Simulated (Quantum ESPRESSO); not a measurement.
# EuCd: a ladder in cutoff, mesh and threshold together, part 2 of 2

Aim: see how far moments and order energies of EuCd move with cutoff, mesh and threshold together, and what each rung costs.

Quantum ESPRESSO 7.5; PBE; plane waves with SSSP 1.3 efficiency PBE potentials, no spin-orbit coupling (settings of the first rung).

So far, largest spin moment in the atom's sphere (μB): step 2 (rung 1, start ferro +) 6.86; step 3 (rung 1, start antiferro q=(0,1/2,1/2) +-) 6.84; step 4 (rung 2, start ferro +) 6.76; step 5 (rung 2, start antiferro q=(0,1/2,1/2) +-) 6.81.

**6. Rung 3, start ferro +**

Contents of pw.py:

```python
from ase import Atoms
from ase.calculators.espresso import Espresso, EspressoProfile

atoms = Atoms(['Eu', 'Cd'],
    cell=[[3.91685441, 0.0, 0.0],
         [0.0, 3.91685441, 0.0],
         [0.0, 0.0, 3.91685441]],
    scaled_positions=[[0.5, 0.5, 0.5],
         [0.0, 0.0, 0.0]],
    pbc=True,
    magmoms=[7.0, 0.0])
input_data = {
    'control': {'calculation': 'scf', 'prefix': 'pwscf', 'outdir': './tmp', 'disk_io': 'nowf'},
    'system': {'ecutwfc': 60.0, 'ecutrho': 480.0, 'nbnd': 25, 'occupations': 'smearing', 'smearing': 'fd', 'degauss': 0.00999582, 'nspin': 2},
    'electrons': {'conv_thr': 4e-09, 'electron_maxstep': 150, 'mixing_beta': 0.3},
}
atoms.calc = Espresso(
    profile=EspressoProfile(command='mpirun -n 4 pw.x -nk 4', pseudo_dir='pseudo'),
    pseudopotentials={'Eu': 'Eu.paw.z_17.atompaw.wentzcovitch.v1.2.upf', 'Cd': 'Cd.pbe-dn-rrkjus_psl.0.3.1.UPF'},
    input_data=input_data,
    kpts=(8, 8, 8),
    koffset=(0, 0, 0))
atoms.get_potential_energy()
energy = atoms.calc.results['free_energy']
print(f'free energy: {energy:.6f} eV')
print('site moments (muB):', atoms.get_magnetic_moments().round(3))
```

On the command line:

```
$ OMP_NUM_THREADS=1 python3 pw.py > pw.log
```

What it wrote:

```text
     [... lines left out ...]
free energy: -10406.300368 eV
site moments (muB): [6.785 0.041]
--- espresso.pwo ---
Program PWSCF v.7.5 starts
     [... lines left out ...]
     number of atoms/cell      =            2
     [... lines left out ...]
     number of electrons       =        29.00
     number of Kohn-Sham states=           25
     kinetic-energy cutoff     =      60.0000  Ry
     charge density cutoff     =     480.0000  Ry
     scf convergence threshold =      4.0E-09
     [... lines left out ...]
     48 Sym. Ops., with inversion, found
     [... lines left out ...]
     number of k points=    35  Fermi-Dirac smearing, width (Ry)=  0.0100
     [... lines left out ...]
     iteration # 18     ecut=    60.00 Ry     beta= 0.30
     [... lines left out ...]
     Magnetic moment per site  (integrated on atomic sphere of radius R)
     atom   1 (R=0.357)  charge= 15.1917  magn=  6.7854
     atom   2 (R=0.357)  charge= 11.2647  magn=  0.0410
     [... lines left out ...]
     the Fermi energy is    10.4061 ev
!    total energy              =    -764.84903666 Ry
     estimated scf accuracy    <          1.1E-09 Ry
     smearing contrib. (-TS)   =      -0.01425705 Ry
     [... lines left out ...]
     total magnetization       =     7.07 Bohr mag/cell
     absolute magnetization    =     7.07 Bohr mag/cell
     convergence has been achieved in  18 iterations
```

Run time: 54 s. Hardware: 4 MPI ranks of Intel Xeon Platinum 8488C (Sapphire Rapids), shared host; peak memory 1.2 GiB.

This step gave:

* magnetization: 7.072 μB
* final state: ferromagnetic
* largest moment: 6.785 μB

**7. Rung 3, start antiferro q=(0,1/2,1/2) +-**

Contents of pw.py:

```python
from ase import Atoms
from ase.calculators.espresso import Espresso, EspressoProfile

atoms = Atoms(['Eu', 'Eu', 'Cd', 'Cd'],
    cell=[[3.91685441, 0.0, 0.0],
         [0.0, 7.83370882, 0.0],
         [0.0, 3.91685441, 3.91685441]],
    scaled_positions=[[0.5, 0.0, 0.5],
         [0.5, 0.5, 0.5],
         [0.0, 0.0, 0.0],
         [0.0, 0.5, 0.0]],
    pbc=True,
    magmoms=[7.0, -7.0, 0.0, 0.0])
input_data = {
    'control': {'calculation': 'scf', 'prefix': 'pwscf', 'outdir': './tmp', 'disk_io': 'nowf'},
    'system': {'ecutwfc': 60.0, 'ecutrho': 480.0, 'nbnd': 38, 'occupations': 'smearing', 'smearing': 'fd', 'degauss': 0.00999582, 'nspin': 2},
    'electrons': {'conv_thr': 8e-09, 'electron_maxstep': 150, 'mixing_beta': 0.3},
}
atoms.calc = Espresso(
    profile=EspressoProfile(command='mpirun -n 4 pw.x -nk 4', pseudo_dir='pseudo'),
    pseudopotentials={'Eu': 'Eu.paw.z_17.atompaw.wentzcovitch.v1.2.upf', 'Cd': 'Cd.pbe-dn-rrkjus_psl.0.3.1.UPF'},
    input_data=input_data,
    kpts=(8, 4, 8),
    koffset=(0, 0, 0))
atoms.get_potential_energy()
energy = atoms.calc.results['free_energy']
print(f'free energy: {energy:.6f} eV')
print('site moments (muB):', atoms.get_magnetic_moments().round(3))
```

On the command line:

```
$ OMP_NUM_THREADS=1 python3 pw.py > pw.log
```

What it wrote:

```text
     [... lines left out ...]
free energy: -20812.647640 eV
site moments (muB): [ 6.816 -6.816 -0.     0.   ]
--- espresso.pwo ---
Program PWSCF v.7.5 starts
     [... lines left out ...]
     number of atoms/cell      =            4
     [... lines left out ...]
     number of electrons       =        58.00
     number of Kohn-Sham states=           38
     kinetic-energy cutoff     =      60.0000  Ry
     charge density cutoff     =     480.0000  Ry
     scf convergence threshold =      8.0E-09
     [... lines left out ...]
     16 Sym. Ops., with inversion, found ( 8 have fractional translation)
     [... lines left out ...]
     number of k points=    45  Fermi-Dirac smearing, width (Ry)=  0.0100
     [... lines left out ...]
     iteration # 22     ecut=    60.00 Ry     beta= 0.30
     [... lines left out ...]
     Magnetic moment per site  (integrated on atomic sphere of radius R)
     atom   1 (R=0.357)  charge= 15.1922  magn=  6.8163
     atom   2 (R=0.357)  charge= 15.1923  magn= -6.8164
     atom   3 (R=0.357)  charge= 11.2645  magn= -0.0000
     atom   4 (R=0.357)  charge= 11.2645  magn=  0.0000
     [... lines left out ...]
     the Fermi energy is    10.3881 ev
!    total energy              =   -1529.70152075 Ry
     estimated scf accuracy    <          5.8E-09 Ry
     smearing contrib. (-TS)   =      -0.02644780 Ry
     [... lines left out ...]
     total magnetization       =    -0.00 Bohr mag/cell
     absolute magnetization    =    14.31 Bohr mag/cell
     convergence has been achieved in  22 iterations
```

The job ended after 4.8 min (4 MPI ranks; peak memory 2.3 GiB).

Numbers from this step:

| Item | Value |
| --- | --- |
| magnetization | 0 μB |
| final state | antiferromagnetic |
| largest moment | 6.816 μB |

**8. Rung 4, start ferro +**

Contents of pw.py:

```python
from ase import Atoms
from ase.calculators.espresso import Espresso, EspressoProfile

atoms = Atoms(['Eu', 'Cd'],
    cell=[[3.91685441, 0.0, 0.0],
         [0.0, 3.91685441, 0.0],
         [0.0, 0.0, 3.91685441]],
    scaled_positions=[[0.5, 0.5, 0.5],
         [0.0, 0.0, 0.0]],
    pbc=True,
    magmoms=[7.0, 0.0])
input_data = {
    'control': {'calculation': 'scf', 'prefix': 'pwscf', 'outdir': './tmp', 'disk_io': 'nowf'},
    'system': {'ecutwfc': 78.0, 'ecutrho': 624.0, 'nbnd': 25, 'occupations': 'smearing', 'smearing': 'fd', 'degauss': 0.00999582, 'nspin': 2},
    'electrons': {'conv_thr': 2e-10, 'electron_maxstep': 150, 'mixing_beta': 0.3},
}
atoms.calc = Espresso(
    profile=EspressoProfile(command='mpirun -n 4 pw.x -nk 4', pseudo_dir='pseudo'),
    pseudopotentials={'Eu': 'Eu.paw.z_17.atompaw.wentzcovitch.v1.2.upf', 'Cd': 'Cd.pbe-dn-rrkjus_psl.0.3.1.UPF'},
    input_data=input_data,
    kpts=(10, 10, 10),
    koffset=(0, 0, 0))
atoms.get_potential_energy()
energy = atoms.calc.results['free_energy']
print(f'free energy: {energy:.6f} eV')
print('site moments (muB):', atoms.get_magnetic_moments().round(3))
```

On the command line:

```
$ OMP_NUM_THREADS=1 python3 pw.py > pw.log
```

What it wrote:

```text
     [... lines left out ...]
free energy: -10406.309176 eV
site moments (muB): [6.77  0.028]
--- espresso.pwo ---
Program PWSCF v.7.5 starts
     [... lines left out ...]
     number of atoms/cell      =            2
     [... lines left out ...]
     number of electrons       =        29.00
     number of Kohn-Sham states=           25
     kinetic-energy cutoff     =      78.0000  Ry
     charge density cutoff     =     624.0000  Ry
     scf convergence threshold =      2.0E-10
     [... lines left out ...]
     48 Sym. Ops., with inversion, found
     [... lines left out ...]
     number of k points=    56  Fermi-Dirac smearing, width (Ry)=  0.0100
     [... lines left out ...]
     iteration # 21     ecut=    78.00 Ry     beta= 0.30
     [... lines left out ...]
     Magnetic moment per site  (integrated on atomic sphere of radius R)
     atom   1 (R=0.357)  charge= 15.1896  magn=  6.7697
     atom   2 (R=0.357)  charge= 11.2658  magn=  0.0282
     [... lines left out ...]
     the Fermi energy is    10.3914 ev
!    total energy              =    -764.84968407 Ry
     estimated scf accuracy    <          1.6E-10 Ry
     smearing contrib. (-TS)   =      -0.01407955 Ry
     [... lines left out ...]
     total magnetization       =     7.01 Bohr mag/cell
     absolute magnetization    =     7.02 Bohr mag/cell
     convergence has been achieved in  21 iterations
```

The job ended after 1.9 min (4 MPI ranks; peak memory 1.7 GiB; 7.7 min of CPU time).

Numbers from this step:

| Item | Value |
| --- | --- |
| magnetization | 7.015 μB |
| final state | ferromagnetic |
| largest moment | 6.770 μB |

**9. Rung 4, start antiferro q=(0,1/2,1/2) +-**

Contents of pw.py:

```python
from ase import Atoms
from ase.calculators.espresso import Espresso, EspressoProfile

atoms = Atoms(['Eu', 'Eu', 'Cd', 'Cd'],
    cell=[[3.91685441, 0.0, 0.0],
         [0.0, 7.83370882, 0.0],
         [0.0, 3.91685441, 3.91685441]],
    scaled_positions=[[0.5, 0.0, 0.5],
         [0.5, 0.5, 0.5],
         [0.0, 0.0, 0.0],
         [0.0, 0.5, 0.0]],
    pbc=True,
    magmoms=[7.0, -7.0, 0.0, 0.0])
input_data = {
    'control': {'calculation': 'scf', 'prefix': 'pwscf', 'outdir': './tmp', 'disk_io': 'nowf'},
    'system': {'ecutwfc': 78.0, 'ecutrho': 624.0, 'nbnd': 38, 'occupations': 'smearing', 'smearing': 'fd', 'degauss': 0.00999582, 'nspin': 2},
    'electrons': {'conv_thr': 4e-10, 'electron_maxstep': 150, 'mixing_beta': 0.3},
}
atoms.calc = Espresso(
    profile=EspressoProfile(command='mpirun -n 4 pw.x -nk 4', pseudo_dir='pseudo'),
    pseudopotentials={'Eu': 'Eu.paw.z_17.atompaw.wentzcovitch.v1.2.upf', 'Cd': 'Cd.pbe-dn-rrkjus_psl.0.3.1.UPF'},
    input_data=input_data,
    kpts=(10, 5, 10),
    koffset=(0, 0, 0))
atoms.get_potential_energy()
energy = atoms.calc.results['free_energy']
print(f'free energy: {energy:.6f} eV')
print('site moments (muB):', atoms.get_magnetic_moments().round(3))
```

On the command line:

```
$ OMP_NUM_THREADS=1 python3 pw.py > pw.log
```

What it wrote:

```text
     [... lines left out ...]
free energy: -20812.671106 eV
site moments (muB): [ 6.815 -6.815  0.    -0.   ]
--- espresso.pwo ---
Program PWSCF v.7.5 starts
     [... lines left out ...]
     number of atoms/cell      =            4
     [... lines left out ...]
     number of electrons       =        58.00
     number of Kohn-Sham states=           38
     kinetic-energy cutoff     =      78.0000  Ry
     charge density cutoff     =     624.0000  Ry
     scf convergence threshold =      4.0E-10
     [... lines left out ...]
     16 Sym. Ops., with inversion, found ( 8 have fractional translation)
     [... lines left out ...]
     number of k points=    72  Fermi-Dirac smearing, width (Ry)=  0.0100
     [... lines left out ...]
     iteration # 24     ecut=    78.00 Ry     beta= 0.30
     [... lines left out ...]
     Magnetic moment per site  (integrated on atomic sphere of radius R)
     atom   1 (R=0.357)  charge= 15.1915  magn=  6.8150
     atom   2 (R=0.357)  charge= 15.1915  magn= -6.8150
     atom   3 (R=0.357)  charge= 11.2654  magn=  0.0000
     atom   4 (R=0.357)  charge= 11.2654  magn= -0.0000
     [... lines left out ...]
     the Fermi energy is    10.3858 ev
!    total energy              =   -1529.70324542 Ry
     estimated scf accuracy    <          3.3E-10 Ry
     smearing contrib. (-TS)   =      -0.02545446 Ry
     [... lines left out ...]
     total magnetization       =     0.00 Bohr mag/cell
     absolute magnetization    =    14.30 Bohr mag/cell
     convergence has been achieved in  24 iterations
```

It took 12 min on 4 MPI ranks; peak memory 3.6 GiB.

Read from the output:

| Property | Result |
| --- | --- |
| magnetization | 0 μB |
| final state | antiferromagnetic |
| largest moment | 6.815 μB |

**10. The rungs together**

Ladder, by row:

```csv
rung,cutoff (eV),mesh,state from the first start,state from the second start,second less first (meV a seeded atom),"moment, first (μB)","moment, second (μB)",CPU time (s)
1,449,4x4x4,ferromagnetic,antiferromagnetic,-12.62,6.862,6.841,288.9
2,612,6x6x6,ferromagnetic,antiferromagnetic,-27.32,6.758,6.811,574.9
3,816,8x8x8,ferromagnetic,antiferromagnetic,-23.45,6.785,6.816,1373
4,1061,10x10x10,ferromagnetic,antiferromagnetic,-26.38,6.77,6.815,3296
```

**11. Summary of results**

| Quantity | Value |
| --- | --- |
| range of the largest moment, first start | 6.76 to 6.86 μB; second start 6.81 to 6.84 μB |
| range of CPU time | 4.8 min to 55 min |
| range of the energy difference | -27.3 to -12.6 meV a seeded atom |

In words: Only the last rung can serve as the reference, and the rung before it still differs from it in state, moments or energy, so convergence is not shown. The 4f shell is half filled, so the spin-only picture is fair. Without a U the 4f states are treated as itinerant, which they seldom are. Energies are free energies at an electronic temperature of 1580 K, which lowers moments and differences where the moments are itinerant.

[Logs and program files are shortened in this print: banners, set-up blocks, solver, clock and traceback lines can be left out without a mark of their own.]

[Logs are printed without paths, hosts, clocks, repeated set-up lines and the standing remarks that a program may print on its own settings, such as how far it seeks lower states.]

[Hosts, paths, dates, database ids (printed as entryN), source tags and the programs' standing remarks are cut or masked in the printed files.]

[Where a cell is said to come from a database of computed structures, the database is the Materials Project.]
